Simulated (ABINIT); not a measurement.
# MoSe2 (P6_3/mmc): G0W0 with ABINIT, start to end

Wanted: ground state, empty states, screening and self-energy for MoSe2 (P6_3/mmc).

Main program and level: ABINIT 10.8.3; PBE and many-body steps on it, plane waves.

Report form: the programs' logs are mostly left out.

The database entry behind the starting cell has ideal inner coordinates that were not refined, so it need not match the best structure at ambient conditions.

**1. The starting structure**

It takes space group P6_3/mmc (No. 194, hexagonal). The conventional cell has a = 3.288 Å, b = 3.288 Å, c = 12.900 Å, α = 90.00°, β = 90.00°, γ = 120.00°. Mo has 6 Se at 2.49 Å nearest. Se has 3 Mo at 2.49 Å nearest. Farther neighbours and most contacts between anions are not listed.

As a file:

```cif
data_structure
_symmetry_space_group_name_H-M 'P 1'
_symmetry_Int_Tables_number 1
_cell_length_a 3.2880
_cell_length_b 3.2880
_cell_length_c 12.9000
_cell_angle_alpha 90.000
_cell_angle_beta 90.000
_cell_angle_gamma 120.000
_cell_volume 120.78
loop_
_atom_site_label
_atom_site_type_symbol
_atom_site_fract_x
_atom_site_fract_y
_atom_site_fract_z
_atom_site_occupancy
Mo1 Mo 0.33333 0.66667 0.25000 1
Mo2 Mo 0.66667 0.33333 0.75000 1
Se3 Se 0.33333 0.66667 0.62500 1
Se4 Se 0.66667 0.33333 0.12500 1
Se5 Se 0.33333 0.66667 0.87500 1
Se6 Se 0.66667 0.33333 0.37500 1
```

The cell and positions come from the Crystallography Open Database and are kept as given unless a step says otherwise.

**2. Ground state**

This step: ABINIT 10.8.3; DFT, PBE, plane waves, norm-conserving pseudopotentials.

The ground-state density comes first.

File run.abi:

```
acell 3*1.0 Angstrom
rprim 
  3.287999999975 0.000000000006 0.000000000000
  -1.643999999993 2.847491527619 0.000000000000
  0.000000000000 0.000000000000 12.900000000000
ntypat 2
znucl 42 34
natom 6
typat 1 1 2 2 2 2
xred 
  0.333333333333 0.666666666667 0.250000000000
  0.666666666667 0.333333333333 0.750000000000
  0.333333333333 0.666666666667 0.625000000000
  0.666666666667 0.333333333333 0.125000000000
  0.333333333333 0.666666666667 0.875000000000
  0.666666666667 0.333333333333 0.375000000000
pp_dirpath "pseudos"
pseudos "Mo.upf, Se.upf"
ecut 48
ngkpt 6 6 2
nshiftk 1
shiftk 0 0 0
kptopt 1
chksymbreak 0
nband 69
occopt 1
tolvrs 1e-08
nstep 60
prtwf 0
optforces 0
optstress 0
indata_prefix "in"
outdata_prefix "out"
tmpdata_prefix "tmp"
```

Started as:

```
$ OMP_NUM_THREADS=1 mpirun -n 8 abinit run.abi > log
```

It took 2.1 min on 8 MPI ranks of Arm Neoverse V1, shared host; peak memory 1.2 GiB; 17 min of CPU time.

Numbers from this step:

```
total energy               : -40646.9169 eV
gap                        : 0.8933 eV
k of the valence top       : 0, 0, 0
k of the conduction bottom : 0.3333, 0.3333, 0
least direct gap           : 1.376 eV
```

The gap is indirect, with the least direct gap 0.48 eV higher.

**3. Empty states on the mesh, 3×3×1 mesh, 225 bands**

The sums over transitions need many empty states on a uniform mesh; this step solves for them.

run.abi, as its differences from that of step 2:

```diff
@@ -19,3 +19,3 @@
 ecut 48
-ngkpt 6 6 2
+ngkpt 3 3 1
 nshiftk 1
@@ -24,9 +24,10 @@
 chksymbreak 0
-nband 69
-occopt 1
-tolvrs 1e-08
+iscf -2
+irdden 1
+istwfk *1
+nband 225
+nbdbuf 20
+tolwfr 1e-09
 nstep 60
-prtwf 0
-optforces 0
-optstress 0
+prtvol 0
 indata_prefix "in"
```

Started as:

```
$ OMP_NUM_THREADS=2 mpirun -n 3 abinit run.abi > log
```

Elapsed: 1.7 min, on 3 MPI ranks; peak memory 0.4 GiB.

This step gave:

* gap: 0.8933 eV
* k of the valence top: 0, 0, 0
* k of the conduction bottom: 0.3333, 0.3333, 0
* least direct gap: 1.376 eV
* k points computed: 3
* lowest point of the top converged band, above the valence top: 54.9303 eV

On this mesh the gap is 0.893 eV.

**4. Screening, 3×3×1 mesh, 205 bands, screening to 130.6 eV**

The RPA dielectric matrix is built and inverted for each q.

This step: RPA screening on PBE, plane waves, norm-conserving pseudopotentials.

run.abi, as its differences from that of step 3:

```diff
@@ -24,10 +24,11 @@
 chksymbreak 0
-iscf -2
-irdden 1
 istwfk *1
-nband 225
-nbdbuf 20
-tolwfr 1e-09
-nstep 60
-prtvol 0
+occopt 1
+irdwfk 1
+optdriver 3
+nband 205
+ecuteps 4.8
+inclvkb 2
+awtr 1
+symchi 1
 indata_prefix "in"
```

Started as:

```
$ OMP_NUM_THREADS=1 mpirun -n 8 abinit run.abi > log
```

Elapsed: 68 s, on 8 MPI ranks; peak memory 3.6 GiB.

This step gave:

* ε∞ with local fields, on this mesh, along the program's q direction: 18.62
* the same without local fields: 21.02
* plasma frequency: 37.62 eV
* plane waves in the screening matrix: 379

Local fields lower ε∞ by 11 %. On a Γ-centred mesh this coarse the value itself is usually too large, while a short band sum pulls it down.

**5. Self-energy, 3×3×1 mesh, 205 bands, screening to 130.6 eV**

The self-energy is evaluated for the states that the input lists, and the levels follow from it, in one-shot runs by the linearised quasiparticle equation.

This step: G0W0 on PBE, plane waves, norm-conserving pseudopotentials.

run.abi, as its differences from that of step 4:

```diff
@@ -27,8 +27,17 @@
 irdwfk 1
-optdriver 3
+optdriver 4
 nband 205
+gwcalctyp 0
+ecutsigx 48
+symsigma 1
+nkptgw 2
+kptgw 
+  0.0000000000 0.0000000000 0.0000000000
+  0.3333333333 0.3333333333 0.0000000000
+bdgw 
+  61 64
+  61 64
 ecuteps 4.8
-inclvkb 2
-awtr 1
-symchi 1
+irdscr 1
+ppmodel 1
 indata_prefix "in"
```

Elapsed: 13 s, on 8 MPI ranks; peak memory 2 GiB.

Numbers from this step:

| Item | Value |
| --- | --- |
| G0W0 gap on the points computed | 1.454 eV |
| starting gap on the mesh | 0.8933 eV |
| k of the valence top | 0, 0, 0 |
| k of the conduction bottom | 0.3333, 0.3333, 0 |
| Z at the valence top | 0.785 |
| Z at the conduction bottom | 0.778 |
| least direct G0W0 gap on the computed points | 1.948 eV |

The gap on the mesh goes from 0.89 eV to 1.45 eV, a correction of +0.56 eV.

Limits: finite bands, cutoff and mesh; no spin-orbit coupling; coarse k mesh. v1 is the top filled band, c1 the lowest empty one. The levels before and after the correction (eV, zero at the valence-band top of each column):

```
           conduction bottom  valence top
Kohn-Sham               0.89         0.00
     G0W0               1.45         0.00
```

|  | level | energy (eV) |
| --- | --- | --- |
| Kohn-Sham | Γ v2 | -0.875 |
| Kohn-Sham | Γ v1 | 0.000 |
| Kohn-Sham | Γ c1-c2 | 2.414 |
| Kohn-Sham | (0.333 0.333 0) v2 | -0.656 |
| Kohn-Sham | (0.333 0.333 0) v1 | -0.482 |
| Kohn-Sham | (0.333 0.333 0) c1-c2 | 0.893 |
| G0W0 | Γ v2 | -1.282 |
| G0W0 | Γ v1 | 0.000 |
| G0W0 | Γ c1-c2 | 2.871 |
| G0W0 | (0.333 0.333 0) v2 | -0.719 |
| G0W0 | (0.333 0.333 0) v1 | -0.494 |
| G0W0 | (0.333 0.333 0) c1-c2 | 1.454 |

**6. Where the time went**

Times are wall times on the hardware named with each run, good to a factor of about two.

```
                    step     time  share  memory (GiB)
            ground state  2.1 min   40 %           1.2
empty states on the mesh  1.7 min   34 %           0.4
               screening     68 s   22 %           3.6
             self-energy     13 s    4 %             2
```

**7. Results**

```json
{"PBE gap": "0.89 eV, indirect", "G0W0 gap on the mesh": "1.45 eV", "GW settings": "3×3×1 mesh, 205 bands, screening to 130.6 eV, Godby-Needs plasmon pole", "known limits": "not at the basis limit; no spin-orbit coupling; coarse k mesh"}
```

G0W0 moves the gap on the mesh from 0.89 eV to 1.45 eV (+0.56 eV), with Z of 0.79 and 0.78 at the edges. Local fields lower the RPA ε∞ on this mesh from 21.02 to 18.62; a Γ-centred mesh this coarse tends to raise both, most where the direct gap is narrow, while a short band sum lowers them. Only 2 of the mesh's irreducible points were corrected, so a valley elsewhere could overtake. Bands and cutoff are finite, so the gap is not at the basis limit. The miss can reach some tenths of an eV and take either sign; the mesh is an error of its own. In the G0W0 run levels were corrected at 2 k points alone, so a gap called «on the mesh» is the least over those, and an edge elsewhere would be missed. The 3×3×1 mesh is coarse for this cell, which bears on the long-range parts of exchange and screening. The many-body steps are scalar-relativistic: spin-orbit coupling is not in them.

[Paths, hosts, dates, memory and timing lines, banners, echoed tables and standing remarks are left out of the program output.]

[Logs are printed without paths, hosts, clocks, repeated set-up lines and the standing remarks that a program may print on its own settings, such as how far it seeks lower states.]

[Runs of the session that timed out or met a known fault of the program may be left out.]

[Hosts, paths, dates, database ids (printed as entryN), source tags and the programs' standing remarks are cut or masked in the printed files.]

[G0W0 gaps are taken among the corrected bands and points alone; a level outside them can change the order at an edge.]

[Where the unnamed code stands beside ABINIT at settings called matched, ABINIT's density can come from a denser mesh and the files from another edition; pairs whose starting gaps differed by over 0.03 eV were left out, so agreement reads better than it is.]
